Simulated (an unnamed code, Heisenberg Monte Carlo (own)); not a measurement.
## From J_ij to an ordering temperature, by hand: Cr2CuSe4

The couplings of Cr2CuSe4 come from one DFT run. What ordering temperature do they give in mean field, and can the program's values be reproduced by hand?

Main program and level: unnamed code; PBEsol with U = 3.5 eV on Cr d and U = 6 eV on Cu d; plane-wave spin-polarised DFT, collinear, default PAW files, exchange couplings from one run's states.

**Measured values to reproduce.**

For CuCr2Se4, spinel (bulk crystal), “Experimental band structure of the nearly half-metallic CuCr2Se4: An optical and magneto-optical study” (2009, arxiv:0907.5087) quotes earlier work: ordering temperature (ferrimagnetic Curie temperature) 430 K [Literature value quoted in the introduction, not measured on this sample].

In doubt: couplings from runs with rigid moments are approximate, which bears on exchange couplings and what follows from them.

## (1) Starting point

Symmetry: Fd-3m, No. 227, cubic system. The conventional cell has a = 10.337 Å, b = 10.337 Å, c = 10.337 Å, α = 90.00°, β = 90.00°, γ = 90.00°. Cr has 6 Se at 2.51 Å nearest. Cu has 4 Se at 2.37 Å nearest. Nearest to Se lie 1 Cu at 2.37 Å and 3 Cr at 2.51 Å. Farther neighbours and most contacts between anions are not listed.

Structure file:

```cif
data_structure
_symmetry_space_group_name_H-M 'Fd-3m:1'
_symmetry_Int_Tables_number 227
_cell_length_a 10.3370
_cell_length_b 10.3370
_cell_length_c 10.3370
_cell_angle_alpha 90.000
_cell_angle_beta 90.000
_cell_angle_gamma 90.000
_cell_volume 1104.55
loop_
_atom_site_label
_atom_site_type_symbol
_atom_site_symmetry_multiplicity
_atom_site_Wyckoff_symbol
_atom_site_fract_x
_atom_site_fract_y
_atom_site_fract_z
_atom_site_occupancy
Cr1 Cr 16 d 0.12500 0.62500 0.12500 1
Cu1 Cu 8 a 0.25000 0.25000 0.25000 1
Se1 Se 32 e 0.38239 0.38239 0.38239 1
```

## (2) What the run gave

File input.yaml:

```yaml
crystal:
  lattice:
    - [0.0, 5.1685, 5.1685]
    - [5.1685, 0.0, 5.1685]
    - [5.1685, 5.1685, 0.0]
  atoms:
    - { symbol: Cr, position: [0.125, 0.125, 0.125], spin: 3.1 }
    - { symbol: Cr, position: [0.625, 0.125, 0.125], spin: 3.1 }
    - { symbol: Cr, position: [0.125, 0.125, 0.625], spin: 3.1 }
    - { symbol: Cr, position: [0.125, 0.625, 0.125], spin: 3.1 }
    - { symbol: Cu, position: [0.75, 0.75, 0.75] }
    - { symbol: Cu, position: [0.5, 0.5, 0.5] }
    - { symbol: Se, position: [0.88239, 0.88239, 0.88239] }
    - { symbol: Se, position: [0.89717, 0.36761, 0.36761] }
    - { symbol: Se, position: [0.88239, 0.88239, 0.35283] }
    - { symbol: Se, position: [0.36761, 0.89717, 0.36761] }
    - { symbol: Se, position: [0.35283, 0.88239, 0.88239] }
    - { symbol: Se, position: [0.36761, 0.36761, 0.36761] }
    - { symbol: Se, position: [0.88239, 0.35283, 0.88239] }
    - { symbol: Se, position: [0.36761, 0.36761, 0.89717] }
magnetization:
  spin_polarized: true
kpoints:
  mp_grid: { grid: [4, 4, 4] }
  band_path:
    path:
      - [0.0, 0.0, 0.0]
      - [0.5, 0.0, 0.5]
      - [0.625, 0.25, 0.625]
      - [0.375, 0.375, 0.75]
      - [0.0, 0.0, 0.0]
      - [0.5, 0.5, 0.5]
      - [0.5, 0.25, 0.75]
    npoints: 11
hamiltonian:
  xc: pbesol
  hubbard:
    sites:
      - { species: Cr, l: d, u_eff: 3.5, starting_ns: occupation_matrices }
      - { species: Cu, l: d, u_eff: 6.0, starting_ns: occupation_matrices }
    projectors: ortho-atomic
scf:
  occupations: { method: fermi_dirac, width: 0.1 }
  lower_state_search: "off"
output:
  write_bands: true
  eigenstates:
    nscf_kmesh: { grid: [4, 4, 4] }
    top_band: c222
    exchange_couplings: { magnetic: [{ species: Cr }] }
checkpoint:
  read: ground.run
```

Started as:

```console
> dft run input.yaml --threads 4 --pin off --max-ram 15360MiB --backend cpu --events-out ev --progress --plain --runs-dir out
```

Numbers of over 12 decimals in the logs are rounded to 6 here.

What it wrote:

```text
[...]
k-point 0 ↑: bands = [... 107 lower, 8.0609, 8.0609, 8.2311, 8.2311, 8.2311, 8.4461, 8.4461, 8.4461, ... 27 higher]
  k-point 1 ↑: bands = [... 107 lower, 8.1205, 8.1205, 8.3264, 8.3683, 8.3683, 8.6282, 8.7057, 8.7057, ... 27 higher]
  k-point 2 ↑: bands = [... 107 lower, 7.9082, 8.1977, 8.3404, 8.5386, 8.5386, 8.8180, 8.8377, 9.3348, ... 27 higher]
  k-point 7 ↓: bands = [... 107 lower, 12.9429, 13.1130, 13.1130, 13.2996, 13.2996, 13.3882, 13.3882, 13.5176, ... 27 higher]
Occupation matrices written to <dir>
[key lines of the parts left out:]
SCF converged after 13 iterations
Magnetization: 11.0584 μB (116.5292 up, 105.4708 down)
Free energy (F): -69964.414900 eV
Fermi energy:    9.807005 eV
```

Run time: 9.5 min. Hardware: 4 threads of Arm Neoverse V1, shared host; peak memory 3.5 GiB.

This run about the ferromagnetic state, at constrained moments, gave the couplings below. The convention is E = −Σ J_ij e_i·e_j over ordered pairs of unit vectors, so every pair counts twice and J > 0 favours parallel moments. The Cr atoms that carry the moments see the same couplings, so one of them stands for all; s is +1 for neighbours whose moment is parallel in this state and −1 for opposed ones.

```
distance (Å)  neighbours z   s  J (meV)
        3.65             6  +1     9.48
        6.33            12  +1    0.755
        7.31             6  +1   -0.638
        7.31             6  +1   -0.675
        8.17            12  +1    0.153
        9.67            24  +1    0.082
```

Shells beyond 9.67 Å are left out: from this cut on the running sum stays, over the next shells, within 2.5 % of the sum out to 10.3 Å, so closeness to the program's value is partly built in; the exercise shows the formula.

## (3) Mean-field temperature

Replace the neighbours of one spin by their thermal mean, ⟨e_j⟩ = s_j m ẑ. Since each pair enters the energy twice, the spin feels E = −h e_z with h = 2 J₀ m and J₀ = Σ z s J. A classical unit vector in this field has m = L(h/k_BT), and the Langevin function starts as L(x) ≈ x/3. A solution with m ≠ 0 first appears where 2 J₀/(3 k_BT) = 1.

| distance (Å) | z × s × J | term (meV) | running J₀ (meV) | 2 J₀/3k_B (K) |
| --- | --- | --- | --- | --- |
| 3.65 | 6 × (+1) × (9.48) | 56.9 | 56.9 | 440 |
| 6.33 | 12 × (+1) × (0.755) | 9.06 | 65.9 | 510 |
| 7.31 | 6 × (+1) × (-0.638) | -3.83 | 62.1 | 481 |
| 7.31 | 6 × (+1) × (-0.675) | -4.05 | 58.1 | 449 |
| 8.17 | 12 × (+1) × (0.153) | 1.84 | 59.9 | 463 |
| 9.67 | 24 × (+1) × (0.082) | 1.97 | 61.9 | 479 |

With k_B = 0.08617 meV/K: T = 2 × 61.87 / (3 × 0.08617) = 479 K. The program, summing all shells, gives 475 K.

## (4) Summary of results

```yaml
j0_from_the_table: 61.9 meV
mean_field_temperature_by_hand: 479 K
mean_field_temperature_of_the_program: 475 K
```

What this shows: The table gives J₀ = 61.9 meV and a mean-field temperature of 479 K, 0.71 % from the program's value. Summed by distance, the neighbours at 3.65 Å support the order most, with 56.9 meV. The negative terms, 2 of 6, work against the order and lower J₀ by 7.88 meV together. Fluctuations lower the estimate: 291 K by Tyablikov, 311 K by Monte Carlo (own code), smoothed heat-capacity peak and 339 K by its susceptibility peak, against 475 K in mean field.

**Limits.** The temperatures are classical; quantum spins would order higher, so which level comes nearest to experiment can rest on a cancellation. On simple test lattices, Monte Carlo cells of this size put the heat-capacity peak about 5 % under the transition. In sibling runs with other settings (the kind of rotation, the Hubbard U, the functional and Hund's J; 2 of 7 at rigid moments) the mean-field temperature, where this order stays the lowest by its couplings, runs from 288 to 479 K. This exercise is set only for crystals whose listed pairs give the program's mean-field value within 4 %, so that agreement is no test of the method. Temperatures are for classical spins of fixed length. The cell is a database entry; whether it is the phase that this substance takes at low temperature was not checked, so the results belong to this structure alone. The program's own search for lower states was off in the run that this rests on. This state has no gap, for one spin at least. Whether the real crystal is a metal was not checked: correlation or a distortion that this level or cell lacks can open a gap in such compounds, and a U can create order in a metal.

Comparison with the measured values:

| quantity | measured | mean field, by hand | Tyablikov | Monte Carlo (own code), smoothed heat-capacity peak | its susceptibility peak |
| --- | --- | --- | --- | --- | --- |
| ordering temperature (K) | 430 | 479 (+11.3 %) | 291 (-32.2 %) | 311 (-27.7 %) | 339 (-21.2 %) |

Measured values from arxiv:0907.5087 (2009).

How well it matches: For the ordering temperature, of the levels listed nearest comes mean field, by hand (+11.3 %) and farthest Tyablikov (-32.2 %). No cell relaxation is part of this session.

[Logs and program files are shortened in this print: banners, set-up blocks, solver, clock and traceback lines can be left out without a mark of their own.]

[Logs are printed without paths, hosts, clocks, repeated set-up lines and the standing remarks that a program may print on its own settings, such as how far it seeks lower states.]

[Hosts, paths, dates, database ids (printed as entryN), source tags and the programs' standing remarks are cut or masked in the printed files.]

[Where a cell is said to come from a database of computed structures, the database is the Materials Project.]
